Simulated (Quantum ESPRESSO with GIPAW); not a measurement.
# MoS2: 95Mo against the spacing of the layers

Each layer is held rigid, and the layers are moved apart or together. GIPAW with PBEsol and plane-wave PAW files from pslibrary 1.0.0 recipes (Mo spn, S n), cutoffs 55 and 330 Ry, a 10×10×3 mesh in every shielding run (Quantum ESPRESSO with GIPAW, a patched development version), without spin-orbit coupling. The atoms are held where the series puts them. The cells were built for this series from an entry of the Crystallography Open Database for this compound, not from a prototype; it need not be the form that is stable at ambient conditions.

One member of the series, MoS2 (P6_3/mmc) at 6.347 Å, as used in the shielding run:

```xyz
6
Lattice="3.1690 0.0000 0.0000 -1.5845 2.7444 0.0000 0.0000 0.0000 12.6937" Properties=species:S:1:pos:R:3 pbc="T T T"
Mo    1.5845    0.9148    9.5203
Mo    0.0000    1.8296    3.1734
S     1.5845    0.9148    4.7386
S     0.0000    1.8296   11.0854
S     1.5845    0.9148    1.6083
S     0.0000    1.8296    7.9551
```

```csv
spacing (Å),mean bond at Mo (Å),σ_iso of Mo (ppm)
5.546,2.4077,179.05
5.792,2.4077,319.72
5.977,2.4077,363.05
6.162,2.4077,380.16
6.347,2.4077,384.56
6.593,2.4077,?
6.901,2.4077,379.10
7.394,2.4077,376.02
8.011,2.4077,375.83
```

**Task.** Fit σ_iso of Mo against x, the spacing in Å; judge whether a straight line is enough, and predict the withheld row (x = 6.593 Å).

1. The 8 known rows give Σx = 52.130, Σy = 2757.49, Σx² = 344.755720 and Σxy = 18205.36274.

2. Slope b = (nΣxy − ΣxΣy)/(nΣx² − (Σx)²) = 46.779 and intercept a = (Σy − bΣx)/n = 39.8651 ppm.

3. Residuals y − a − bx, in the order of the table: -120.25, +8.91, +43.59, +52.05, +47.79, +16.42, -9.73, -38.78 ppm; r.m.s. 54 ppm, R² = 0.322. They bend, and a quadratic term takes much of them away: y = -3400.8270 + 1078.882 x − 76.22208 x², r.m.s. 35 ppm. Neither form follows the rows closely: the misfit is over a tenth of their range. The parabola has its maximum at x = 7.08, inside the range, and the rows turn too.

4. At x = 6.593 Å, inside the fitted range, the line gives 348.28 ppm and the parabola 399.05 ppm.

5. The run gives 382.97 ppm. The line misses by -34.69 ppm, the parabola by +16.08 ppm; that is within twice the r.m.s. of the parabola. Verdict: the parabola fits better, but on this row the two forms can't be told apart.

Between neighbouring rows of the full table the slope is +57 ppm for 0.1 Å at the low end and -0.031 at the high end. The macroscopic shape term is left out. It is common to all sites of a cell; for a sphere, judged roughly from the xx and yy parts of the valence susceptibility, it lies between 11.9 and 15.3 ppm in these runs.

Wall times in the study that this comes from, which may hold more runs than are used here (PBEsol, MoS2, 6 atoms, cutoff 55 Ry), on shared hosts:

| program | run | k-mesh | hardware | runs | wall time |
| --- | --- | --- | --- | --- | --- |
| Quantum ESPRESSO's pw.x | SCF | 6×6×2 | 4 MPI ranks of Arm Neoverse V1 | 4 | 31 to 50 s each |
| Quantum ESPRESSO's pw.x | SCF | 10×10×3 | 4 MPI ranks of Arm Neoverse V1 | 4 | 70 to 84 s each |
| Quantum ESPRESSO's gipaw.x | NMR shieldings | 10×10×3 | 4 MPI ranks of Arm Neoverse V1 | 4 | 12 to 15 min each |
| Quantum ESPRESSO's pw.x | SCF | 6×6×2 | 4 MPI ranks of AMD EPYC 7R13 (Zen 3) | 1 | 45 s |
| Quantum ESPRESSO's pw.x | SCF | 10×10×3 | 4 MPI ranks of AMD EPYC 7R13 (Zen 3) | 1 | 2 min |
| Quantum ESPRESSO's gipaw.x | NMR shieldings | 10×10×3 | 4 MPI ranks of AMD EPYC 7R13 (Zen 3) | 1 | 10 min |
| Quantum ESPRESSO's pw.x | SCF | 6×6×2 | 4 MPI ranks of Arm Neoverse N1 | 1 | 62 s |
| Quantum ESPRESSO's pw.x | SCF | 10×10×3 | 4 MPI ranks of Arm Neoverse N1 | 1 | 2 min |
| Quantum ESPRESSO's gipaw.x | NMR shieldings | 10×10×3 | 4 MPI ranks of Arm Neoverse N1 | 1 | 21 min |
| Quantum ESPRESSO's pw.x | SCF | 6×6×2 | 4 MPI ranks of Arm Neoverse V2 | 3 | 24 to 27 s each |
| Quantum ESPRESSO's pw.x | SCF | 10×10×3 | 4 MPI ranks of Arm Neoverse V2 | 3 | 51 to 63 s each |
| Quantum ESPRESSO's gipaw.x | NMR shieldings | 10×10×3 | 4 MPI ranks of Arm Neoverse V2 | 3 | 9.7 to 10 min each |

Each time is that of one step. Some steps read the files of earlier runs, which need not all be listed here.

[Logs are printed without paths, hosts, clocks, repeated set-up lines and the standing remarks that a program may print on its own settings, such as how far it seeks lower states.]

[Hosts, paths, dates, database ids (printed as entryN), source tags and the programs' standing remarks are cut or masked in the printed files.]

[This study's Quantum ESPRESSO runs used a patched development version (8.0dev).]
